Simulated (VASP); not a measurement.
# KBr: extrapolating the G₀W₀ band gap to a larger and to a complete basis

A G₀W₀ calculation sums over empty states, and the sum converges so slowly that an affordable run usually stops short of the limit. For KBr two runs of different size are at hand. If the law of the remaining error is known, they predict both a third, more costly run and the limit of a complete basis. The first attempt at the valence edge below contains an error, which is found and corrected further on.

## Why the error goes as 1/N

High above the gap, the crystal potential matters little and the empty states are nearly free-electron-like. The number of bands below energy $E$, each holding two electrons, in a cell of volume $V$ is then

$$N=\frac{V}{6\pi^2}\left(\frac{2mE}{\hbar^2}\right)^{3/2}.$$

The slow part of the self-energy is the Coulomb hole, taken here in its static form,

$$\Sigma_{\rm COH}(\mathbf r)=\tfrac12\,[W-v](\mathbf r,\mathbf r).$$

At short wavelengths the electrons respond locally, as a free gas of density $n$ would, with $\chi\to-4mn/(\hbar^2G^2)$. With $v=e^2/(\varepsilon_0G^2)$,

$$W-v\simeq v^2\chi=-\frac{4mne^4}{\varepsilon_0^2\hbar^2}\,\frac{1}{G^6}.$$

A cutoff $G_c$ leaves out the contribution

$$\frac12\int_{G_c}^{\infty}\frac{4\pi G^2\,dG}{(2\pi)^3}\,(W-v)=-\frac{me^4n}{3\pi^2\varepsilon_0^2\hbar^2}\,\frac{1}{G_c^3}.$$

Since $G_c^{-3}\propto E_c^{-3/2}$, this falls as $1/N$ when bands and cutoff rise together. For a state $i$, $n$ becomes $\bar n_i$, the density averaged over that state's own probability distribution:

$$E_i(N)=E_{i,\infty}+\frac{b_i}{N},\qquad b_i=\frac{me^4\,\bar n_iV}{18\pi^4\varepsilon_0^2\hbar^2}.$$

The static form overstates $b_i$ by a factor of two, because it omits the recoil energy of the electron itself. The power of $N$ is unaffected, and the coefficient is taken from the two runs.

The missing terms are negative, so both edges sink as the basis grows. The gap follows the same law with $b=b_c-b_v$, where $c$ and $v$ denote the conduction and valence edges.

## The two runs

| quantity | symbol | value | unit | origin |
| --- | --- | --- | --- | --- |
| k-point mesh of the calculation | $\mathbf{k}$ | 3×3×3 | – | setting of the run |
| band edges on the mesh: valence top, conduction bottom (fractional k); the true edges may lie off the mesh | $\mathbf{k}_v, \mathbf{k}_c$ | (0, 0, 0), (0, 0, 0) | – | computed [1] |
| Kohn-Sham gap on the mesh | $E_g^{KS}$ | 4.048 | eV | computed [1] |
| bands, run 1 | $N_1$ | 164 | – | setting of the run |
| screening cutoff, run 1 | $E^\chi_1$ | 100 | eV | setting of the run |
| quasiparticle gap on the mesh, run 1 | $E_{g,1}$ | 6.719 | eV | computed [1] |
| shift of the valence top, run 1 | $\Delta_{v,1}$ | −1.563 | eV | computed [1] |
| bands, run 2 | $N_2$ | 332 | – | setting of the run |
| screening cutoff, run 2 | $E^\chi_2$ | 160 | eV | setting of the run |
| quasiparticle gap on the mesh, run 2 | $E_{g,2}$ | 6.894 | eV | computed [1] |
| shift of the valence top, run 2 | $\Delta_{v,2}$ | −1.792 | eV | computed [1] |
| bands, run 3 | $N_3$ | 604 | – | setting of the run |
| screening cutoff, run 3 | $E^\chi_3$ | 240 | eV | setting of the run |

[1] Computed: VASP 6.6.1, plane waves and PAW, G0W0 on LDA.

Starting structures of one or more of the runs came from the Crystallography Open Database; the atoms were then relaxed in the LDA with the cell held fixed. Both edges lie at the zone centre, where the direct gap of KBr is known to be.

From run 1 to run 2 the screening cutoff rises by a factor of 1.6, and $1.6^{3/2}\approx2.0$, which is also the ratio of the band numbers. The two settings therefore rise together, as the law requires. Raising only one would lead to a false plateau set by the other.

## First attempt

The change of the variable $1/N$ is

$$\delta x=\frac1{N_1}-\frac1{N_2}=\frac1{164}-\frac1{332}=0.003086.$$

The coefficient and the limit of the gap follow:

$$b=\frac{E_{g,1}-E_{g,2}}{\delta x}=\frac{(6.719-6.894)\ \text{eV}}{0.003086}=-56.7\ \text{eV},$$

$$E_{g,\infty}=E_{g,2}-\frac{b}{N_2}=6.894\ \text{eV}+\frac{56.7\ \text{eV}}{332}=7.065\ \text{eV}.$$

For the shift of the valence top from its Kohn-Sham level,

$$b_v=\frac{\Delta_{v,1}-\Delta_{v,2}}{\delta x}=\frac{(-1.563+1.792)\ \text{eV}}{0.003086}=74.2\ \text{eV}.$$

Run 2 has twice the bands of run 1, so its valence shift is taken as converged:

$$\Delta_{v,\infty}=\Delta_{v,2}=-1.79\ \text{eV}.$$

## The check and the correction

A converged value should hardly move when the basis is enlarged. Between the two runs, however, the valence shift moved by −0.229 eV. Under a $1/N$ law, doubling the basis removes only half of the error, so the part still missing from run 2 is about as large as the change just seen.

The fault lies in treating the larger run as the limit. Its own remainder, $b_v/N_2$, must be taken off:

$$\Delta_{v,\infty}=\Delta_{v,2}-\frac{b_v}{N_2}=-1.792\ \text{eV}-\frac{74.2\ \text{eV}}{332}=-2.02\ \text{eV}.$$

## Prediction for the third run

With $N_3=604$,

$$E_{g,3}=E_{g,\infty}+\frac{b}{N_3}=7.065\ \text{eV}-\frac{56.7\ \text{eV}}{604}=6.971\ \text{eV},$$

$$\Delta_{v,3}=\Delta_{v,\infty}+\frac{b_v}{N_3}=-2.02\ \text{eV}+\frac{74.2\ \text{eV}}{604}=-1.90\ \text{eV}.$$

The gap should thus rise from run 2 by

$$\delta=E_{g,3}-E_{g,2}=(6.971-6.894)\ \text{eV}=0.077\ \text{eV}.$$

The share of the valence edge's drift that is left in the gap is

$$\left|\frac{b}{b_v}\right|=\frac{56.7}{74.2}=0.76.$$

| step | symbol | value | unit |
| --- | --- | --- | --- |
| change of the variable between the runs | $\delta x$ | 0.003086 | – |
| coefficient for the gap | $b$ | −56.7 | eV |
| limit of the gap | $E_{g,\infty}$ | 7.065 | eV |
| coefficient for the valence edge | $b_v$ | 74.2 | eV |
| limit of the valence shift | $\Delta_{v,\infty}$ | −2.02 | eV |
| predicted gap of run 3 | $E_{g,3}$ | 6.971 | eV |
| predicted valence shift of run 3 | $\Delta_{v,3}$ | −1.90 | eV |
| predicted change from run 2 | $\delta$ | 0.077 | eV |
| share of the valence edge's drift that is left in the gap | $∣b/b_v∣$ | 0.76 | – |

| quantity | this estimate | held against | unit | estimate less reference |
| --- | --- | --- | --- | --- |
| gap, against run 3 | 6.971 | 6.976 (a) | eV | −0.0050 |
| change from run 2 | 0.077 | 0.082 (a) | eV | −0.0050 |
| valence shift of run 3 | −1.90 | −1.92 (a) | eV | +0.020 |

(a) Full calculation, as in [1].

## How far the law holds

The reference is the third G₀W₀ run itself, so the comparison tests the extrapolation and not G₀W₀. The predicted gap is 0.005 eV too small. That is little, but more than rounding explains: the computed rise is about 6% larger than the predicted one.

Two runs fix the two constants of the law exactly, so they cannot test it; the third run can. It shows that the size of the gap's coefficient still grows slightly over this range, so the law is not yet exact here.

The single edges follow the law less well. From run 2 to run 3 the valence top sinks by about 0.13 eV, where the law gives $b_v(1/N_2-1/N_3)\approx0.10$ eV. (The predicted shift of −1.90 eV carries the rounding of the limit and suggests slightly more.) Together with the change of the gap, this means that the conduction bottom sinks by about 0.05 eV instead of 0.02 eV. Both edges miss in the same direction by similar amounts, and most of the miss cancels in the gap. The close hit for the gap owes something to this cancellation. These three runs do not show what causes the common part.

## What this says of KBr

The $1/N$ law predicts 6.971 eV for the third run and 7.065 eV for the complete basis. If the 6% deficit applies to the whole rise beyond run 2, the limit lies about 0.01 eV higher. It remains the limit for these potentials and this 3×3×3 mesh.

The drift of the gap reflects the ionic character of the crystal. The valence top consists of compact bromine p states, which sample a high electron density. The conduction bottom is a spread-out, s-like state that samples much less. The two edges therefore sink at different rates, and most of the valence drift survives in the gap: 0.76 of it between the first two runs, and about 0.6 between the second and third. In KBr, the gap cannot be assumed to converge much sooner than the levels that define it.

Wall times in the study that this comes from, which may hold more runs than are used here (VASP, KBr, 2 atoms), all on 4 MPI ranks of Intel Xeon Platinum 8375C at 2.90GHz (Ice Lake), shared host:

| run | level | k-mesh | cutoff | bands | screening cutoff | runs | wall time |
| --- | --- | --- | --- | --- | --- | --- | --- |
| relaxation of atoms | LDA | 6×6×6 | 350 eV | – | – | 1 | 3.2 s |
| SCF and bands | LDA | 6×6×6 to 8×8×8 | 350 eV | – | – | 3 | 12 to 13 s each |
| SCF and bands | PBE | 6×6×6 | 350 eV | – | – | 1 | 14 s |
| SCF and bands | r2SCAN | 6×6×6 | 350 eV | – | – | 1 | 37 s |
| cell relaxation | LDA | 6×6×6 | 450 eV | – | – | 2 | 3.8 to 10 s each |
| SCF and bands | LDA, spin-orbit | 6×6×6 | 350 eV | – | – | 1 | 38 s |
| SCF and bands | r2SCAN, spin-orbit | 6×6×6 | 350 eV | – | – | 1 | 2.9 min |
| SCF | LDA | 3×3×3 to 4×4×4 | 300 eV to 350 eV | – | – | 3 | 1.6 to 4.2 s each |
| SCF and bands | HSE06 | 4×4×4 | 350 eV | – | – | 1 | 4.8 min |
| SCF and bands | PBE0 | 4×4×4 | 350 eV | – | – | 1 | 3.8 min |
| SCF and bands | – | 4×4×4 | 350 eV | – | – | 1 | 3.2 min |
| SCF | LDA, spin-orbit | 4×4×4 | 350 eV | – | – | 1 | 12 s |
| SCF and bands | HSE06, spin-orbit | 4×4×4 | 350 eV | – | – | 1 | 17 min |
| empty bands | LDA | 3×3×3 | 300 eV | – | – | 3 | 2.8 to 5.8 s each |
| G0W0 | LDA | 3×3×3 | 300 eV | 164 to 604 | 100 eV to 240 eV | 3 | 7 s to 1.7 min each |

Each time is that of one step. Some steps read the files of earlier runs, which need not all be listed here.
